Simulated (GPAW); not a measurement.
# NaCuO2 (C2/m): G0W0 with GPAW, start to end, part 2 of 2

Aim: the G0W0 gap of NaCuO2 (C2/m) on LDA, step by step.

GPAW 26.7.0; LDA and many-body steps on it, plane waves. Known limits of the many-body steps: not at the basis limit; d shell near the gap, gap tends to lie low; coarse k mesh.

So far. Step 3 (Bands along the symmetry lines): The gap is 0.305 eV, −0.061 eV from the run before at this level. Step 4 (Empty states on the mesh, 4×4×2 mesh, 164 bands): On this mesh the gap is 0.519 eV. The earlier step found 0.367 eV, so this mesh misses an edge.

**5. Screening and self-energy, 4×4×2 mesh, 71 bands, screening to 78 eV**

Now the one-shot GW correction: screening in the RPA, then the self-energy of the levels asked for.

This step: G0W0 on LDA, plane waves, PAW.

run.py

```python
import json
import numpy as np
from gpaw.mpi import world
from gpaw.response.g0w0 import G0W0

gw = G0W0('full.gpw',
    filename='gw',
    kpts=[0, 1, 5],
    bands=(13, 17),
    ecut=78,
    nbands=71,
    integrate_gamma='WS',
    ppa=True)
gw.calculate()
res = {mode: {k: v for k, v in r.items() if k != 'sigma_eskwn'}
       for mode, r in gw.all_results.items()}

if world.rank == 0:
    with open('result.json', 'w') as f:
        json.dump(res, f, default=lambda x: x.tolist())
```

Launch:

```console
mpirun -n 4 gpaw python run.py
```

Numbers of over 12 decimals in the logs are rounded to 6 here.

Output:

```text
Using integrator: PointIntegrator
FrequencyGridDescriptor(from 0.000+0.000j to 0.000+27.211j eV, 2 points)
Nonperiodic BCs:  [False False False]
Using integrator: PointIntegrator
FrequencyGridDescriptor(from 0.000+0.000j to 0.000+27.211j eV, 2 points)
Nonperiodic BCs:  [False False False]
  ___  _ _ _
 |   || | | |
 | | || | | |
 |__ ||_____|
 |___|

BZ k-points: Symmetries present (total): 4

  [... matrices ...]
32 k-points: 4 x 4 x 2 Monkhorst-Pack grid + [1/8,1/8,1/4]
14 k-points in the irreducible part of the Brillouin zone
       k-points in crystal coordinates                weights
   0:     0.00000000    0.00000000    0.00000000          1/32
   1:     0.00000000    0.00000000    0.50000000          1/32
   2:     0.25000000   -0.25000000    0.00000000          2/32
   3:     0.25000000   -0.25000000    0.50000000          2/32
   4:     0.25000000    0.00000000    0.00000000          4/32
   5:     0.25000000    0.00000000    0.50000000          4/32
   6:     0.25000000    0.25000000    0.00000000          2/32
   7:     0.25000000    0.25000000    0.50000000          2/32
   8:     0.50000000    0.00000000    0.00000000          2/32
   9:     0.50000000    0.00000000    0.50000000          2/32
          ...
  13:     0.50000000    0.50000000    0.50000000          1/32

Distributing spins, k-points and bands (1 x 3 x 4) over 4 processes
Number of blocks: 1

Quasi particle states:
k-points (IBZ indices): [0, 1, 5]
Band range: (13, 17)
  [... matrices ...]
Computational parameters:
Plane wave cut-off: 78 eV
Number of bands: 71
Coulomb cutoff: None
Broadening: 0.1 eV

fxc modes: GW
Kernel: RPA
Using Godby-Needs plasmon-pole approximation:
  Fitting energy: i*E0, E0 = 1.000 Hartree
Summing all q:

Calculating screened Coulomb potential
No Coulomb truncation
FrequencyGridDescriptor(from 0.000+0.000j to 0.000+27.211j eV, 2 points)
Removing empty qpoint cache files...

Calculating chi0 body with:
    Ground state adapter containing:
    Number of spins: 1
    Number of kpoints: 32
    Number of irreducible kpoints: 14
    Number of completely occupied states: 15
    Number of partially occupied states: 15
    Occupied states memory: 3.204345703125 M / cpu

    Linear response parametrization:
    q_c: [0.0, 0.0, 0.0]
    Number of frequency points: 2
    Planewave cutoff: 78.0
    Number of bands: 71
    Number of planewaves: 67
    Broadening (eta): 1e-06
    comm.size: 4
    kncomm.size: 4
    blockcomm.size: 1

    Memory estimate of potentially large arrays:
        chi0_wGG: 0.136993 M / cpu
Integrating chi0 body.

Symmetries of q_c:
    Direct symmetries (Uq -> q): 4
    Indirect symmetries (TUq -> q): 0
In total 4 allowed symmetries.

  [... matrices ...]
14 groups of equivalent kpoints. 56.25% reduction.

Integral kind: response function
Integrating chi0 head and wings.

Symmetries of q_c:
    Direct symmetries (Uq -> q): 4
    Indirect symmetries (TUq -> q): 0
In total 4 allowed symmetries.

  [... matrices ...]
14 groups of equivalent kpoints. 56.25% reduction.

Integral kind: response function wings

Calculating chi0 body with:
    Ground state adapter containing:
    Number of spins: 1
    Number of kpoints: 32
    Number of irreducible kpoints: 14
    Number of completely occupied states: 15
    Number of partially occupied states: 15
    Occupied states memory: 3.204345703125 M / cpu

    Linear response parametrization:
[... the further q-points ...]

Results:
f:      Occupation numbers
eps:     KS-eigenvalues [eV]
vxc:     KS vxc [eV]
exx:     Exact exchange [eV]
sigma:   Self-energies [eV]
dsigma:  Self-energy derivatives
Z:       Renormalization factors
qp:      QP-energies [eV]

k-point 0 (0): (0.000, 0.000, 0.000)                GW
band       f     eps     vxc     exx   sigma  dsigma       Z      qp
                                                                   GW
  13   1.000   1.392 -21.129 -24.780   4.053  -0.357   0.737   1.688
  14   1.000   2.380 -27.708 -34.888   6.864  -0.382   0.724   2.151
  15   0.000   4.135 -29.949 -25.993  -1.694  -0.371   0.730   5.786
  16   0.000   6.354 -16.868 -12.244  -3.496  -0.245   0.803   7.260

k-point 1 (1): (0.000, 0.000, 0.500)                GW
band       f     eps     vxc     exx   sigma  dsigma       Z      qp
                                                                   GW
  13   1.000   0.949 -21.232 -25.302   4.348  -0.351   0.740   1.155
  14   1.000   2.442 -27.796 -34.938   6.833  -0.380   0.724   2.218
  15   0.000   4.244 -30.080 -26.039  -1.758  -0.379   0.725   5.899
  16   0.000   7.820 -19.317 -14.339  -3.588  -0.300   0.769   8.888

k-point 2 (5): (0.250, 0.000, 0.500)                GW
band       f     eps     vxc     exx   sigma  dsigma       Z      qp
                                                                   GW
  13   1.000   1.757 -27.765 -35.010   6.901  -0.390   0.719   1.509
  14   1.000   1.967 -25.959 -32.909   6.682  -0.383   0.723   1.774
  15   0.000   2.961 -30.047 -26.250  -1.739  -0.358   0.736   4.476
  16   0.000   8.808 -16.896 -11.531  -3.887  -0.270   0.787   9.972
```

Run time: 23 s. Hardware: 4 MPI ranks of Arm Neoverse V1, shared host; peak memory 1.2 GiB.

Numbers from this step:

| Item | Value |
| --- | --- |
| G0W0 gap on the points computed | 2.257 eV |
| least direct G0W0 gap on the computed points | 2.701 eV |
| Z at the valence top | 0.7244 |
| Z at the conduction bottom | 0.7363 |
| starting gap on the mesh | 0.5186 eV |
| k of the valence top | 0, 0, 0.5 |
| k of the conduction bottom | 0.25, 0, 0.5 |

The gap on the mesh goes from 0.52 eV to 2.26 eV, a correction of +1.74 eV. The start differs from the 0.37 eV found before because the two sample other k points.

Limits: finite bands, cutoff and mesh; d shell near the gap, gap tends to lie low; coarse k mesh. v1 is the top filled band, c1 the lowest empty one. Levels before and after the correction, in eV, zero at the valence-band top of each column:

|  | conduction bottom | valence top |
| --- | --- | --- |
| Kohn-Sham | 0.52 | 0.00 |
| G0W0 | 2.26 | 0.00 |

|  | level | energy (eV) |
| --- | --- | --- |
| Kohn-Sham | (0 0 0.5) v2 | -1.493 |
| Kohn-Sham | (0 0 0.5) v1 | 0.000 |
| Kohn-Sham | (0 0 0.5) c1 | 1.802 |
| Kohn-Sham | (0 0 0.5) c2 | 5.377 |
| Kohn-Sham | (0.25 0 0.5) v2 | -0.685 |
| Kohn-Sham | (0.25 0 0.5) v1 | -0.475 |
| Kohn-Sham | (0.25 0 0.5) c1 | 0.519 |
| Kohn-Sham | (0.25 0 0.5) c2 | 6.366 |
| G0W0 | (0 0 0.5) v2 | -1.064 |
| G0W0 | (0 0 0.5) v1 | 0.000 |
| G0W0 | (0 0 0.5) c1 | 3.680 |
| G0W0 | (0 0 0.5) c2 | 6.670 |
| G0W0 | (0.25 0 0.5) v2 | -0.709 |
| G0W0 | (0.25 0 0.5) v1 | -0.444 |
| G0W0 | (0.25 0 0.5) c1 | 2.257 |
| G0W0 | (0.25 0 0.5) c2 | 7.754 |

**6. Where the time went**

Times are wall times on 4 MPI ranks of Arm Neoverse V1, shared host, good to a factor of about two.

| step | time | share | memory (GiB) |
| --- | --- | --- | --- |
| ground state | 25 s | 30 % | 0.77 |
| bands along the symmetry lines | 13 s | 16 % | 0.8 |
| empty states on the mesh | 20 s | 25 % | 1.4 |
| screening and self-energy | 23 s | 29 % | 1.2 |

**7. Summary of results**

| Item | Value |
| --- | --- |
| LDA gap | 0.31 eV, indirect |
| G0W0 gap on the mesh | 2.26 eV |
| G0W0 gap over the zone (rigid shift) | 2.04 eV |
| GW settings | 4×4×2 mesh, 71 bands, screening to 78 eV, Godby-Needs plasmon pole |
| known limits | not at the basis limit; d shell near the gap, gap tends to lie low; coarse k mesh |

What this shows: G0W0 moves the gap on the mesh from 0.52 eV to 2.26 eV (+1.74 eV), with Z of 0.72 and 0.74 at the edges. The mesh misses the band edges by 0.21 eV in all; a rigid shift gives 2.04 eV for the zone. Only 3 of the mesh's irreducible points were corrected, so a valley elsewhere could overtake. Bands and cutoff are finite, so the gap is not at the basis limit. The miss can reach some tenths of an eV and take either sign; the mesh is an error of its own. These stock PAW sets were not made for GW. In the G0W0 run levels were corrected at 3 k points alone, so a gap called «on the mesh» is the least over those, and an edge elsewhere would be missed. A denser mesh or path gives a starting gap of 0.31 eV: the GW mesh misses a band edge, so its gaps are not the fundamental one. The 4×4×2 mesh is coarse for this cell, which bears on the long-range parts of exchange and screening. A d shell, filled or nearly so, lies near the gap. One-shot GW converges very slowly in bands there, not always from below, and on a semilocal start the gap tends to come out low; starts rich in exact exchange can overshoot instead.

[Paths, hosts, dates, memory and timing lines, banners, echoed tables and standing remarks are left out of the program output.]

[Logs are printed without paths, hosts, clocks, repeated set-up lines and the standing remarks that a program may print on its own settings, such as how far it seeks lower states.]

[Runs of the session that timed out or met a known fault of the program may be left out.]

[Hosts, paths, dates, database ids (printed as entryN), source tags and the programs' standing remarks are cut or masked in the printed files.]
